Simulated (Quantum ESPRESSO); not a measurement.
# Bands by layer and vacuum level of the (100) face of LiPb (slab Li4Pb3), part 6 of 10

How far below the vacuum do the levels of the (100) face of LiPb (slab Li4Pb3) lie, and where along the normal do they sit?

Quantum ESPRESSO 7.5; DFT, PBEsol, plane waves, ultrasoft GBRV pseudopotentials, scalar-relativistic (the session's first sound run).

So far, work function, upper face (eV): step 5 (planar potential and vacuum level) 2.84.

## Step 7: Bands by layer (continued)

A(k,E), top over k along the path and E. Zero: Fermi level.

Ten even steps from '_' (0.00 eV⁻¹) to '@' (1.79 eV⁻¹), each cell a mean:
```
==**%%::::::..--....--**%%**==--..::::______..::--++%%%%++==
%%**--::__..::..--++****++++==----..::****++**%%@@++----##%%
--..__..::__..--==++%%++--====....--::..::======....____..--
__::..____::__::**@@==..__..==----____::::::....--......::__
____::____..====##==::------==--____::..________....::..____
______::....==@@++____________----::______________--::______
....____====**++::--::..____::==--____________..----::......
____::====%%**..____..::::::..__::..__..::----::____----..__
========##++==::________________::----..____________--::--==
....==##**::__..--::__________..--++..__________......==--..
####**--......____..----------..__::--..........__....::**##
====::______....__________________..++--..____..::::------==
________________......________....__..==::::::::====::..____
____________________..........________::========::..________
________________________________________......______________
____________________________________________________________
____________________________________________________________
____________________________________________________________
::::____________________________________________________::::
--::::..____________________________________________..::::--
::----::..______________________________________..::::----::
__..::--::..____________________________..::::::..----::..__
```
Columns: k along the path (Å⁻¹) from 0 to 3.03; rows upwards: E (eV) from -7.7 to 3.07.

A(k,E), middle over k along the path and E. Zero: Fermi level.

Ten even steps from '_' (0.00 eV⁻¹) to '@' (2.34 eV⁻¹), each cell a mean:
```
**@@@@--..____..__..==::::--::--::....______..::::::==@@%%**
@@**::..________::++--++##**++::..____::......==++==::::**@@
::..____..____..==--**++::==--..________..::::::..::____..::
__..______..__::==++==______::..______..::......--........__
____..______--====++________::::____....________::..::..____
______..__::++++**..________..::--..______________::::______
==--____==++--**::::..______..==--______________..::..::--==
__..++**++==**::______......____::..__..........__..--++::__
**##****--**==..________________..::..____________::**..++**
......==@@--____....____________::--..__________--::..**::..
::::++**::--::______..........____::--::----==--..----::--::
####==______::--__________________--****::....::--....::++##
________________----::______::----..::::------::..::--::..__
____________________::------::________--::::::----::________
________________________________________::--::______________
____________________________________________________________
____________________________________________________________
____________________________________________________________
--::____________________________________________________::--
....::..____________________________________________::::....
--::..::::______________________________________::--....::--
..::--....::__________________________..::------..__..--::..
```
Columns: k along the path (Å⁻¹) from 0 to 3.03; rows upwards: E (eV) from -7.7 to 3.07.

Peaks of A(k,E) at the labelled points: for each region the eleven nearest the zero at most, each over 6 % of that point's highest, and the highest may be left out; weight and spread sum the levels within three half widths or 0.3 eV, so near peaks share levels. Peaks of the spectral function, the first 40 of 81 rows:

| point | weight on | E (eV) | A (1/eV) | weight near the peak | rms spread of levels (eV) |
| --- | --- | --- | --- | --- | --- |
| M | total | -7.16 | 4.077 | 1 | 0 |
| M | total | -6.64 | 4.112 | 1 | 0 |
| M | total | -6 | 4.064 | 1 | 0 |
| M | total | -2.62 | 8.165 | 2 | 0 |
| M | total | -2.1 | 8.193 | 2 | 0 |
| M | total | -1.16 | 8.015 | 2 | 0 |
| M | total | 0.06 | 4.023 | 1 | 0 |
| M | total | 1.86 | 4.404 | 1 | 0 |
| M | total | 2.32 | 8.261 | 3 | 0.082 |
| M | total | 2.46 | 6.489 | 5 | 0.186 |
| M | total | 2.72 | 8.673 | 3 | 0.116 |
| M | top | -7.16 | 0.787 | 0.187 | 0 |
| M | top | -6.64 | 1.753 | 0.435 | 0 |
| M | top | -6 | 1.083 | 0.264 | 0 |
| M | top | -2.62 | 1.753 | 0.42 | 0 |
| M | top | -2.1 | 3.333 | 0.826 | 0 |
| M | top | -1.16 | 1.921 | 0.477 | 0 |
| M | top | 0.06 | 0.73 | 0.179 | 0 |
| M | top | 1.86 | 1.45 | 0.334 | 0 |
| M | top | 2.32 | 2.718 | 0.845 | 0.067 |
| M | top | 2.72 | 2.123 | 0.641 | 0.105 |
| M | middle | -7.16 | 2.406 | 0.603 | 0 |
| M | middle | -6.64 | 0.441 | 0.09 | 0 |
| M | middle | -6 | 1.83 | 0.455 | 0 |
| M | middle | -2.62 | 4.404 | 1.098 | 0 |
| M | middle | -2.1 | 1.194 | 0.266 | 0 |
| M | middle | -1.16 | 4.107 | 1.03 | 0 |
| M | middle | 0.06 | 2.443 | 0.612 | 0 |
| M | middle | 1.86 | 1.222 | 0.266 | 0 |
| M | middle | 2.3 | 2.556 | 1.201 | 0.092 |
| M | middle | 2.46 | 3.41 | 2.17 | 0.176 |
| M | middle | 2.72 | 4.181 | 1.644 | 0.121 |
| Γ | total | -3.44 | 4.002 | 1 | 0 |
| Γ | total | -2.1 | 3.984 | 1 | 0 |
| Γ | total | -0.44 | 4.018 | 1 | 0 |
| Γ | total | 0.98 | 4.035 | 1 | 0 |
| Γ | total | 1.88 | 4.312 | 1 | 0 |
| Γ | total | 2.38 | 8.565 | 3 | 0.112 |
| Γ | total | 2.62 | 5.415 | 3 | 0.112 |
| Γ | total | 2.92 | 8.438 | 3 | 0.143 |

States with weight above 0.08 nearest the zero at M of the zone, within the window kept, -8.0 to 3.1 eV (levels that the program groups as degenerate share a row):

| E (eV) | weight, total | weight, top | weight, middle |
| --- | --- | --- | --- |
| -6.00 | 1.00 | 0.26 | 0.46 |
| -2.62 | 2.00 | 0.42 | 1.10 |
| -2.10 | 2.00 | 0.83 | 0.27 |
| -1.17 | 2.00 | 0.48 | 1.03 |
| 0.05 | 1.00 | 0.18 | 0.61 |
| 1.86 | 1.00 | 0.33 | 0.27 |
| 2.27 | 1.00 | 0.27 | 0.42 |
| 2.33 | 1.00 | 0.42 | 0.10 |
| 2.47 | 1.00 | 0.15 | 0.68 |
| 2.71 | 2.00 | 0.49 | 0.97 |

States with weight above 0.08 nearest the zero at Γ of the zone, within the window kept, -8.0 to 3.1 eV (levels that the program groups as degenerate share a row):

| E (eV) | weight, total | weight, top | weight, middle |
| --- | --- | --- | --- |
| -3.44 | 1.00 | 0.20 | 0.57 |
| -2.09 | 1.00 | 0.37 | 0.21 |
| -0.44 | 1.00 | 0.34 | 0.30 |
| 0.97 | 1.00 | 0.41 | 0.12 |
| 1.88 | 1.00 | 0.34 | 0.21 |
| 2.39 | 2.00 | 0.42 | 1.10 |
| 2.63 | 1.00 | 0.10 | 0.03 |
| 2.93 | 2.00 | 0.82 | 0.28 |

States with weight above 0.08 nearest the zero at X of the zone, within the window kept, -8.0 to 3.1 eV (levels that the program groups as degenerate share a row):

| E (eV) | weight, total | weight, top | weight, middle |
| --- | --- | --- | --- |
| -7.62 | 1.00 | 0.26 | 0.47 |
| -3.86 | 1.00 | 0.22 | 0.53 |
| -3.50 | 1.00 | 0.43 | 0.10 |
| -2.98 | 1.00 | 0.22 | 0.54 |
| -2.21 | 1.00 | 0.20 | 0.58 |
| -0.63 | 1.00 | 0.34 | 0.25 |
| 1.62 | 1.00 | 0.31 | 0.36 |
| 2.11 | 1.00 | 0.39 | 0.19 |
| 2.29 | 1.00 | 0.47 | 0.05 |

Measured cost of this study's runs, whether or not they are used above (Quantum ESPRESSO's pw.x, PBEsol, Li4Pb3, 7 atoms, cutoff 544.2 eV), all on 4 MPI ranks of Intel Xeon Platinum 8488C (Sapphire Rapids), shared host:

| run | k-mesh | wall time |
| --- | --- | --- |
| SCF | 10×10×1 | 58 s |
| bands at fixed density | – | 2.1 min |

Each time is that of one step. Some steps read the files of earlier runs, which need not all be listed here.

(Continued in part 7 of 10.)

[Logs are printed without paths, hosts, clocks, repeated set-up lines and the standing remarks that a program may print on its own settings, such as how far it seeks lower states.]

[Hosts, paths, dates, database ids (printed as entryN), source tags and the programs' standing remarks are cut or masked in the printed files.]

[Maps of the electrostatic potential energy from the unnamed code leave out the sawtooth potential of an applied field or a dipole correction, so their vacuum need not be flat; work functions include it.]
